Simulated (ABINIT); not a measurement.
## Beyond one shot: AlP (P6_3mc)

Wanted: G0W0 and self-consistent gaps of AlP (P6_3mc), with the cost of the cycles.

Method: LDA and many-body steps on it, plane waves, in ABINIT 10.8.3.

## 1. Starting point

The structure is hexagonal, space group P6_3mc (No. 186). The conventional cell has a = 3.863 Å, b = 3.863 Å, c = 6.341 Å, α = 90.00°, β = 90.00°, γ = 120.00°. Nearest to Al lie 4 P at 2.37 to 2.38 Å. Nearest to P lie 4 Al at 2.37 to 2.38 Å. Farther neighbours are not listed.

The cell and positions are those that the Materials Project relaxed with its own functionals (PBE, PBE+U or r2SCAN), kept fixed. This is not the form that AlP usually takes at ambient conditions.

## 2. Empty states on the mesh, 3×3×2 mesh, 91 bands

This step: ABINIT 10.8.3; DFT, LDA, plane waves, norm-conserving pseudopotentials.

The sums over transitions need many empty states on a uniform mesh; this step solves for them.

Contents of run.abi:

```
acell 3*1.0 Angstrom
rprim 
  3.863482788917 0.000000000021 0.000000000000
  -1.931741394477 3.345874242275 0.000000000000
  0.000000000000 0.000000000000 6.341443150000
ntypat 2
znucl 13 15
natom 4
typat 1 1 2 2
xred 
  0.333333333333 0.666666666667 0.000069000000
  0.666666666667 0.333333333333 0.500069000000
  0.333333333333 0.666666666667 0.374931000000
  0.666666666667 0.333333333333 0.874931000000
pp_dirpath "pseudos"
pseudos "Al.upf, P.upf"
ecut 18
ngkpt 3 3 2
nshiftk 1
shiftk 0 0 0
kptopt 1
chksymbreak 0
irdden 1
istwfk *1
nband 91
prtvol 0
optdriver 6
gwr_task "HDIAGO"
paral_kgb 0
occopt 1
indata_prefix "in"
outdata_prefix "out"
tmpdata_prefix "tmp"
```

Run with:

```console
$ OMP_NUM_THREADS=1 mpirun -n 4 abinit run.abi > log
```

What it wrote:

```text
.Version 10.8.3 of ABINIT. v10.8.2 released Aug 2026.

 Symmetries : space group P6_3 m c (#186); Bravais hP (primitive hexag.)
[... echo of the input left out ...]
== DATASET  1 ==================================================================
-   mpi_nproc: 4, omp_nthreads: 1 (-1 if OMP is not activated)

--- !DatasetInfo
iteration_state: {dtset: 1, }
dimensions: {natom: 4, nkpt: 6, mband: 91, nsppol: 1, nspinor: 1, nspden: 1, mpw: 2040, }
cutoff_energies: {ecut:  18.0, pawecutdg:  -1.0, }
[...]
Indirect band gap semiconductor
 Fundamental gap:     2.102 (eV)
   VBM:     4.125 (eV) at k: [ 0.0000E+00,  0.0000E+00,  0.0000E+00]
   CBM:     6.227 (eV) at k: [ 3.3333E-01,  3.3333E-01,  0.0000E+00]
 Direct gap:         2.257 (eV) at k: [ 0.0000E+00,  0.0000E+00,  0.0000E+00]

== END DATASET(S) ==============================================================
================================================================================

 -outvars: echo values of variables after computation  --------
           etotal      0.0000000000E+00
            nband          91
             nkpt           6
          spgroup         186
 [... the other variables as echoed above ...]

 Calculation completed.
```

Wall time 12 s (4 MPI ranks of Arm Neoverse V2, shared host); peak memory 1.1 GiB; 49 s of CPU time.

Numbers from this step:

```
gap                                                           : 2.102 eV
k of the valence top                                          : 0, 0, 0
k of the conduction bottom                                    : 0.3333, 0.3333, 0
least direct gap                                              : 2.257 eV
k points computed                                             : 6
lowest point of the top converged band, above the valence top : 45.04 eV
```

On this mesh the gap is 2.102 eV.

The density comes from a self-consistent run that is not shown.

## 3. Screening, 3×3×2 mesh, 83 bands, screening to 106.1 eV

The RPA dielectric matrix is built and inverted for each q.

This step: RPA screening on LDA, plane waves, norm-conserving pseudopotentials.

run.abi: that of step 2 with these lines changed.

```diff
@@ -22,10 +22,11 @@
 chksymbreak 0
-irdden 1
 istwfk *1
-nband 91
-prtvol 0
-optdriver 6
-gwr_task "HDIAGO"
-paral_kgb 0
 occopt 1
+irdwfk 1
+optdriver 3
+nband 83
+ecuteps 3.9
+inclvkb 2
+awtr 1
+symchi 1
 indata_prefix "in"
```

What it wrote:

```text
.Version 10.8.3 of ABINIT. v10.8.2 released Aug 2026.

 Symmetries : space group P6_3 m c (#186); Bravais hP (primitive hexag.)
[... echo of the input left out ...]
== DATASET  1 ==================================================================
-   mpi_nproc: 4, omp_nthreads: 1 (-1 if OMP is not activated)

--- !DatasetInfo
iteration_state: {dtset: 1, }
dimensions: {natom: 4, nkpt: 6, mband: 83, nsppol: 1, nspinor: 1, nspden: 1, mpw: 2040, }
cutoff_energies: {ecut:  18.0, pawecutdg:  -1.0, }
electrons: {nelect:   1.60000000E+01, charge:   0.00000000E+00, occopt:   1.00000000E+00, tsmear:   1.00000000E-02, }

 SCREENING: Calculation of the susceptibility and dielectric matrices

 Based on a program developped by R.W. Godby, V. Olevano, G. Onida, and L. Reining.
 Incorporated in ABINIT by V. Olevano, G.-M. Rignanese, and M. Torrent.
.Using double precision arithmetic ; gwpc =  8

[... cell and pseudopotentials left out ...]
--------------------------------------------------------------------------------

 ==== K-mesh for the wavefunctions ====
 Number of points in the irreducible wedge :     6
[... list of points left out ...]
 Together with 12 symmetry operations and time-reversal symmetry
 yields    18 points in the full Brillouin Zone.

 ==== Q-mesh for the screening function ====
 Number of points in the irreducible wedge :     6
[... list of points left out ...]
 Together with 12 symmetry operations and time-reversal symmetry
 yields    18 points in the full Brillouin Zone.

 setmesh: FFT mesh size selected  =    18x   18x   36
          total number of points  =        11664

 vcoul_init : cutoff-mode = AUXILIARY_FUNCTION
 q-points for optical limit:   1
     1)      0.000010    0.000020    0.000030

- screening: taking advantage of time-reversal symmetry
- Maximum band index for partially occupied states nbvw = 8
- Remaining bands to be divided among processors   nbcw = 75
- Number of bands treated by each node ~18

 Number of electrons calculated from density =   16.0000; Expected =   16.0000
 average of density, n =  0.028923
 r_s =    2.0209
 omega_plasma =   16.4051 [eV]

 calculating chi0 at frequencies [eV] :
  1    0.000000E+00    0.000000E+00
  2    0.000000E+00    1.640510E+01

--------------------------------------------------------------------------------
  q-point number  1        q = ( 0.000000, 0.000000, 0.000000) [r.l.u.]
--------------------------------------------------------------------------------
[... chi0 elements left out ...]
 For q-point:  0.000010 0.000020 0.000030
  dielectric constant =  11.8689
  dielectric constant without local fields =  13.5843

  Average fulfillment of the sum rule on Im[epsilon] for q-point    1 :     76.39  [%]
[... wings left out ...]
  q-point number  2        q = ( 0.333333, 0.000000, 0.000000) [r.l.u.]
--------------------------------------------------------------------------------
[... chi0 elements left out ...]
  Average fulfillment of the sum rule on Im[epsilon] for q-point    2 :     80.52  [%]

 [... 4 further q-points ...]
```

The job ended after 4.5 s (4 MPI ranks; peak memory 0.39 GiB; 18 s of CPU time).

This step gave:

```
ε∞ with local fields, on this mesh, along the program's q direction : 11.87
the same without local fields                                       : 13.58
plasma frequency                                                    : 16.41 eV
plane waves in the screening matrix                                 : 197
```

Local fields lower ε∞ by 13 %. On a Γ-centred mesh this coarse the value itself is usually too large, while a short band sum pulls it down.

## 4. G0W0

The self-energy is evaluated for the states that the input lists, and the levels follow from it, in one-shot runs by the linearised quasiparticle equation.

This step: G0W0 on LDA, plane waves, norm-conserving pseudopotentials.

run.abi: that of step 3 with these lines changed.

```diff
@@ -25,8 +25,17 @@
 irdwfk 1
-optdriver 3
+optdriver 4
 nband 83
+gwcalctyp 0
+ecutsigx 18
+symsigma 1
+nkptgw 2
+kptgw 
+  0.0000000000 0.0000000000 0.0000000000
+  0.3333333333 0.3333333333 0.0000000000
+bdgw 
+  7 10
+  6 11
 ecuteps 3.9
-inclvkb 2
-awtr 1
-symchi 1
+irdscr 1
+ppmodel 1
 indata_prefix "in"
```

What it wrote:

```text
.Version 10.8.3 of ABINIT. v10.8.2 released Aug 2026.

 Symmetries : space group P6_3 m c (#186); Bravais hP (primitive hexag.)
[... echo of the input left out ...]
== DATASET  1 ==================================================================
-   mpi_nproc: 4, omp_nthreads: 1 (-1 if OMP is not activated)

--- !DatasetInfo
iteration_state: {dtset: 1, }
dimensions: {natom: 4, nkpt: 6, mband: 83, nsppol: 1, nspinor: 1, nspden: 1, mpw: 2040, }
cutoff_energies: {ecut:  18.0, pawecutdg:  -1.0, }
electrons: {nelect:   1.60000000E+01, charge:   0.00000000E+00, occopt:   1.00000000E+00, tsmear:   1.00000000E-02, }

 SIGMA: Calculation of the GW corrections

 Based on a program developped by R.W. Godby, V. Olevano, G. Onida, and L. Reining.
 Incorporated in ABINIT by V. Olevano, G.-M. Rignanese, and M. Torrent.
.Using double precision arithmetic ; gwpc =  8

[... cell and pseudopotentials left out ...]
--------------------------------------------------------------------------------

 ==== K-mesh for the wavefunctions ====
 Number of points in the irreducible wedge :     6
[... list of points left out ...]
 Together with 12 symmetry operations and time-reversal symmetry
 yields    18 points in the full Brillouin Zone.

 ==== Q-mesh for screening function ====
 Number of points in the irreducible wedge :     6
[... list of points left out ...]
 Together with 12 symmetry operations and time-reversal symmetry
 yields    18 points in the full Brillouin Zone.

 vcoul_init : cutoff-mode = AUXILIARY_FUNCTION
 q-points for optical limit:   1
     1)      0.000010    0.000020    0.000030
 setmesh: FFT mesh size selected  =    27x   27x   48
          total number of points  =        34992

 Number of electrons calculated from density =   16.0000; Expected =   16.0000
 average of density, n =  0.028923
 r_s =    2.0209
 omega_plasma =   16.4051 [eV]

 === KS Band Gaps ===
  >>>> For spin  1
   Minimum direct gap =   2.2566 [eV], located at k-point      :   0.0000  0.0000  0.0000
   Fundamental gap    =   2.1020 [eV], Top of valence bands at :   0.0000  0.0000  0.0000
                                       Bottom of conduction at :   0.3333  0.3333  0.0000
 SIGMA fundamental parameters:
 PLASMON POLE MODEL  1
 number of plane-waves for SigmaX                 1985
 number of plane-waves for SigmaC and W            197
 number of plane-waves for wavefunctions          1985
 number of bands                                    83
 number of independent spin polarizations            1
 number of spinorial components                      1
 number of k-points in IBZ                           6
 number of q-points in IBZ                           6
 number of symmetry operations                      12
 number of k-points in BZ                           18
 number of q-points in BZ                           18
 number of frequencies for dSigma/dE                 9
 frequency step for dSigma/dE [eV]                0.25
 number of omega for Sigma on real axis              0
 max omega for Sigma on real axis  [eV]           0.00
 zcut for avoiding poles [eV]                     0.10

 EPSILON^-1 parameters (SCR file):
 dimension of the eps^-1 matrix on file            197
 dimension of the eps^-1 matrix used               197
 number of plane-waves for wavefunctions          1985
 number of bands                                    83
 number of q-points in IBZ                           6
 number of frequencies                               2
 number of real frequencies                          1
 number of imag frequencies                          1

 matrix elements of self-energy operator (all in [eV])

 Perturbative Calculation

--- !SelfEnergy_ee
iteration_state: {dtset: 1, }
kpoint     : [   0.000,    0.000,    0.000, ]
spin       : 1
KS_gap     :    2.257
QP_gap     :    3.169
Delta_QP_KS:    0.912
data: !SigmaeeData |
     Band     E0 <VxcDFT>   SigX SigC(E0)      Z dSigC/dE  Sig(E)    E-E0       E
        7   4.125 -11.863 -14.118   1.788   0.768  -0.301 -12.222  -0.359   3.766
        8   4.125 -11.863 -14.118   1.788   0.768  -0.301 -12.222  -0.359   3.766
        9   6.382  -9.607  -5.102  -3.801   0.786  -0.273  -9.054   0.553   6.935
       10   7.173 -10.176  -5.506  -3.977   0.782  -0.279  -9.634   0.542   7.715

--- !SelfEnergy_ee
iteration_state: {dtset: 1, }
kpoint     : [   0.333,    0.333,    0.000, ]
spin       : 1
KS_gap     :    4.560
QP_gap     :    5.424
Delta_QP_KS:    0.864
data: !SigmaeeData |
     Band     E0 <VxcDFT>   SigX SigC(E0)      Z dSigC/dE  Sig(E)    E-E0       E
        6   1.501 -10.566 -13.352   2.259   0.758  -0.319 -10.965  -0.400   1.101
        7   1.501 -10.566 -13.352   2.259   0.758  -0.319 -10.965  -0.400   1.101
        8   1.667 -10.640 -13.428   2.214   0.759  -0.318 -11.075  -0.436   1.232
        9   6.227  -8.291  -4.201  -3.553   0.798  -0.254  -7.862   0.429   6.656
       10  10.133 -10.702  -5.455  -4.445   0.765  -0.307 -10.088   0.613  10.747
       11  10.133 -10.702  -5.455  -4.445   0.765  -0.307 -10.088   0.613  10.747

== END DATASET(S) ==============================================================
================================================================================

 -outvars: echo values of variables after computation  --------
           etotal      0.0000000000E+00
            nband          83
             nkpt           6
          spgroup         186
 [... the other variables as echoed above ...]

 Calculation completed.
```

Elapsed: 4.2 s, on 4 MPI ranks; peak memory 0.41 GiB; 17 s of CPU time.

Numbers from this step:

```yaml
g0w0_gap_on_the_points_computed: 2.890 eV
starting_gap_on_the_mesh: 2.102 eV
k_of_the_valence_top: 0, 0, 0
k_of_the_conduction_bottom: 0.3333, 0.3333, 0
z_at_the_valence_top: 0.768
z_at_the_conduction_bottom: 0.798
least_direct_g0w0_gap_on_the_computed_points: 3.169 eV
```

The gap on the mesh goes from 2.10 eV to 2.89 eV, a correction of +0.79 eV.

## 5. evGW0, cycle 1

This step: evGW0 on LDA, plane waves, norm-conserving pseudopotentials.

run.abi: that of step 4 with these lines changed.

```diff
@@ -27,12 +27,20 @@
 nband 83
-gwcalctyp 0
+gwcalctyp 10
 ecutsigx 18
 symsigma 1
-nkptgw 2
+nkptgw 6
 kptgw 
   0.0000000000 0.0000000000 0.0000000000
+  0.3333333333 0.0000000000 0.0000000000
   0.3333333333 0.3333333333 0.0000000000
+  0.0000000000 0.0000000000 0.5000000000
+  0.3333333333 0.0000000000 0.5000000000
+  0.3333333333 0.3333333333 0.5000000000
 bdgw 
-  7 10
-  6 11
+  1 22
+  1 22
+  1 22
+  1 22
+  1 22
+  1 22
 ecuteps 3.9
```

What it wrote:

```text
.Version 10.8.3 of ABINIT. v10.8.2 released Aug 2026.

 Symmetries : space group P6_3 m c (#186); Bravais hP (primitive hexag.)
[... echo of the input left out ...]
== DATASET  1 ==================================================================
-   mpi_nproc: 4, omp_nthreads: 1 (-1 if OMP is not activated)

--- !DatasetInfo
iteration_state: {dtset: 1, }
dimensions: {natom: 4, nkpt: 6, mband: 83, nsppol: 1, nspinor: 1, nspden: 1, mpw: 2040, }
cutoff_energies: {ecut:  18.0, pawecutdg:  -1.0, }
electrons: {nelect:   1.60000000E+01, charge:   0.00000000E+00, occopt:   1.00000000E+00, tsmear:   1.00000000E-02, }

 SIGMA: Calculation of the GW corrections

 Based on a program developped by R.W. Godby, V. Olevano, G. Onida, and L. Reining.
 Incorporated in ABINIT by V. Olevano, G.-M. Rignanese, and M. Torrent.
.Using double precision arithmetic ; gwpc =  8

[... cell and pseudopotentials left out ...]
--------------------------------------------------------------------------------

 ==== K-mesh for the wavefunctions ====
 Number of points in the irreducible wedge :     6
[... list of points left out ...]
 Together with 12 symmetry operations and time-reversal symmetry
 yields    18 points in the full Brillouin Zone.

 ==== Q-mesh for screening function ====
 Number of points in the irreducible wedge :     6
[... list of points left out ...]
 Together with 12 symmetry operations and time-reversal symmetry
 yields    18 points in the full Brillouin Zone.

 vcoul_init : cutoff-mode = AUXILIARY_FUNCTION
 q-points for optical limit:   1
     1)      0.000010    0.000020    0.000030
 setmesh: FFT mesh size selected  =    27x   27x   48
          total number of points  =        34992

 Number of electrons calculated from density =   16.0000; Expected =   16.0000
[...]
data: !SigmaeeData |
     Band     E_DFT   <VxcDFT>   E(N-1)  <Hhartree>   SigX  SigC[E(N-1)]    Z     dSigC/dE  Sig[E(N)]  DeltaE  E(N)_pert E(N)_diago
[...]
--- !SelfEnergy_ee
iteration_state: {dtset: 1, }
kpoint     : [   0.333,    0.333,    0.500, ]
spin       : 1
KS_gap     :    4.227
QP_gap     :    5.133
Delta_QP_KS:    0.907
data: !SigmaeeData |
     Band     E_DFT   <VxcDFT>   E(N-1)  <Hhartree>   SigX  SigC[E(N-1)]    Z     dSigC/dE  Sig[E(N)]  DeltaE  E(N)_pert E(N)_diago
[...]
21    17.394   -10.665    17.394    28.059    -3.808    -6.164     0.681    -0.468   -10.193     0.472    17.866    18.087
       22    17.394   -10.665    17.394    28.059    -3.808    -6.164     0.681    -0.468   -10.193     0.472    17.866    18.087

 New Fermi energy :        1.915068E-01 Ha ,    5.211164E+00 eV
 New Exchange energy :    -4.382492E+00 Ha ,   -1.192537E+02 eV

 === QP Band Gaps ===
  >>>> For spin  1
   Minimum direct gap =   3.4277 [eV], located at k-point      :   0.0000  0.0000  0.0000
   Fundamental gap    =   3.1066 [eV], Top of valence bands at :   0.0000  0.0000  0.0000
                                       Bottom of conduction at :   0.3333  0.3333  0.0000

 writing QP data on file : out_QPS

 Convergence of QP corrections
 >>>>> For spin  1 <<<<<
.  kptgw no:  1; Maximum DeltaE = (   0.730  -0.002) for band index: 16
.  kptgw no:  2; Maximum DeltaE = (   0.694  -0.009) for band index: 21
.  kptgw no:  3; Maximum DeltaE = (   0.666   0.001) for band index: 17
.  kptgw no:  4; Maximum DeltaE = (   0.721   0.002) for band index: 17
.  kptgw no:  5; Maximum DeltaE = (   0.694  -0.000) for band index: 20
.  kptgw no:  6; Maximum DeltaE = (   0.648   0.001) for band index: 16

== END DATASET(S) ==============================================================
================================================================================

 -outvars: echo values of variables after computation  --------
           etotal      0.0000000000E+00
            nband          83
             nkpt           6
          spgroup         186
 [... the other variables as echoed above ...]

 Calculation completed.
```

Elapsed: 40 s, on 4 MPI ranks; peak memory 0.67 GiB; 2.7 min of CPU time.

Numbers from this step:

| Quantity | Value |
| --- | --- |
| quasiparticle gap on the mesh | 3.106 eV |
| gap of the density functional on the mesh | 2.102 eV |
| k of the valence top | 0, 0, 0 |
| k of the conduction bottom | 0.3333, 0.3333, 0 |
| Z at the valence top | 0.768 |
| Z at the conduction bottom | 0.798 |
| least direct quasiparticle gap on the computed points | 3.428 eV |

Against G0W0 in ABINIT (3×3×2 mesh, 83 bands, screening to 106.1 eV, Godby-Needs plasmon pole), the gap moves by +0.216 eV. This first cycle still uses the starting levels; it takes the full correction, at all points of the mesh, and its linearised value is 2.890 eV.

## 6. evGW0, cycle 2

The corrected levels of the last cycle go back in.

run.abi: that of step 5 with these lines changed.

```diff
@@ -48,2 +48,3 @@
 ppmodel 1
+irdqps 1
 indata_prefix "in"
```

What it wrote:

```text
.Version 10.8.3 of ABINIT. v10.8.2 released Aug 2026.

 Symmetries : space group P6_3 m c (#186); Bravais hP (primitive hexag.)
[... echo of the input left out ...]
== DATASET  1 ==================================================================
-   mpi_nproc: 4, omp_nthreads: 1 (-1 if OMP is not activated)

--- !DatasetInfo
iteration_state: {dtset: 1, }
dimensions: {natom: 4, nkpt: 6, mband: 83, nsppol: 1, nspinor: 1, nspden: 1, mpw: 2040, }
cutoff_energies: {ecut:  18.0, pawecutdg:  -1.0, }
[...]
.  kptgw no:  4; Maximum DeltaE = (  -0.141   0.000) for band index:  1
.  kptgw no:  5; Maximum DeltaE = (  -0.136  -0.013) for band index:  1
.  kptgw no:  6; Maximum DeltaE = (  -0.184   0.001) for band index:  1

== END DATASET(S) ==============================================================
================================================================================

 -outvars: echo values of variables after computation  --------
           etotal      0.0000000000E+00
            nband          83
             nkpt           6
          spgroup         186
 [... the other variables as echoed above ...]

 Calculation completed.
```

The job ended after 40 s (4 MPI ranks; peak memory 0.67 GiB).

This step gave:

```yaml
quasiparticle_gap_on_the_mesh: 3 eV
gap_of_the_density_functional_on_the_mesh: 2.102 eV
k_of_the_valence_top: 0, 0, 0
k_of_the_conduction_bottom: 0.3333, 0.3333, 0
least_direct_quasiparticle_gap_on_the_computed_points: 3.289 eV
```

Against the cycle before, the gap moves by −0.106 eV.

[end of part 1 of 3]

[Paths, hosts, dates, memory and timing lines, banners, echoed tables and standing remarks are left out of the program output.]

[Logs are printed without paths, hosts, clocks, repeated set-up lines and the standing remarks that a program may print on its own settings, such as how far it seeks lower states.]

[Runs of the session that timed out or met a known fault of the program may be left out.]

[Hosts, paths, dates, database ids (printed as entryN), source tags and the programs' standing remarks are cut or masked in the printed files.]

[G0W0 gaps are taken among the corrected bands and points alone; a level outside them can change the order at an edge.]

[Where the unnamed code stands beside ABINIT at settings called matched, ABINIT's density can come from a denser mesh and the files from another edition; pairs whose starting gaps differed by over 0.03 eV were left out, so agreement reads better than it is.]
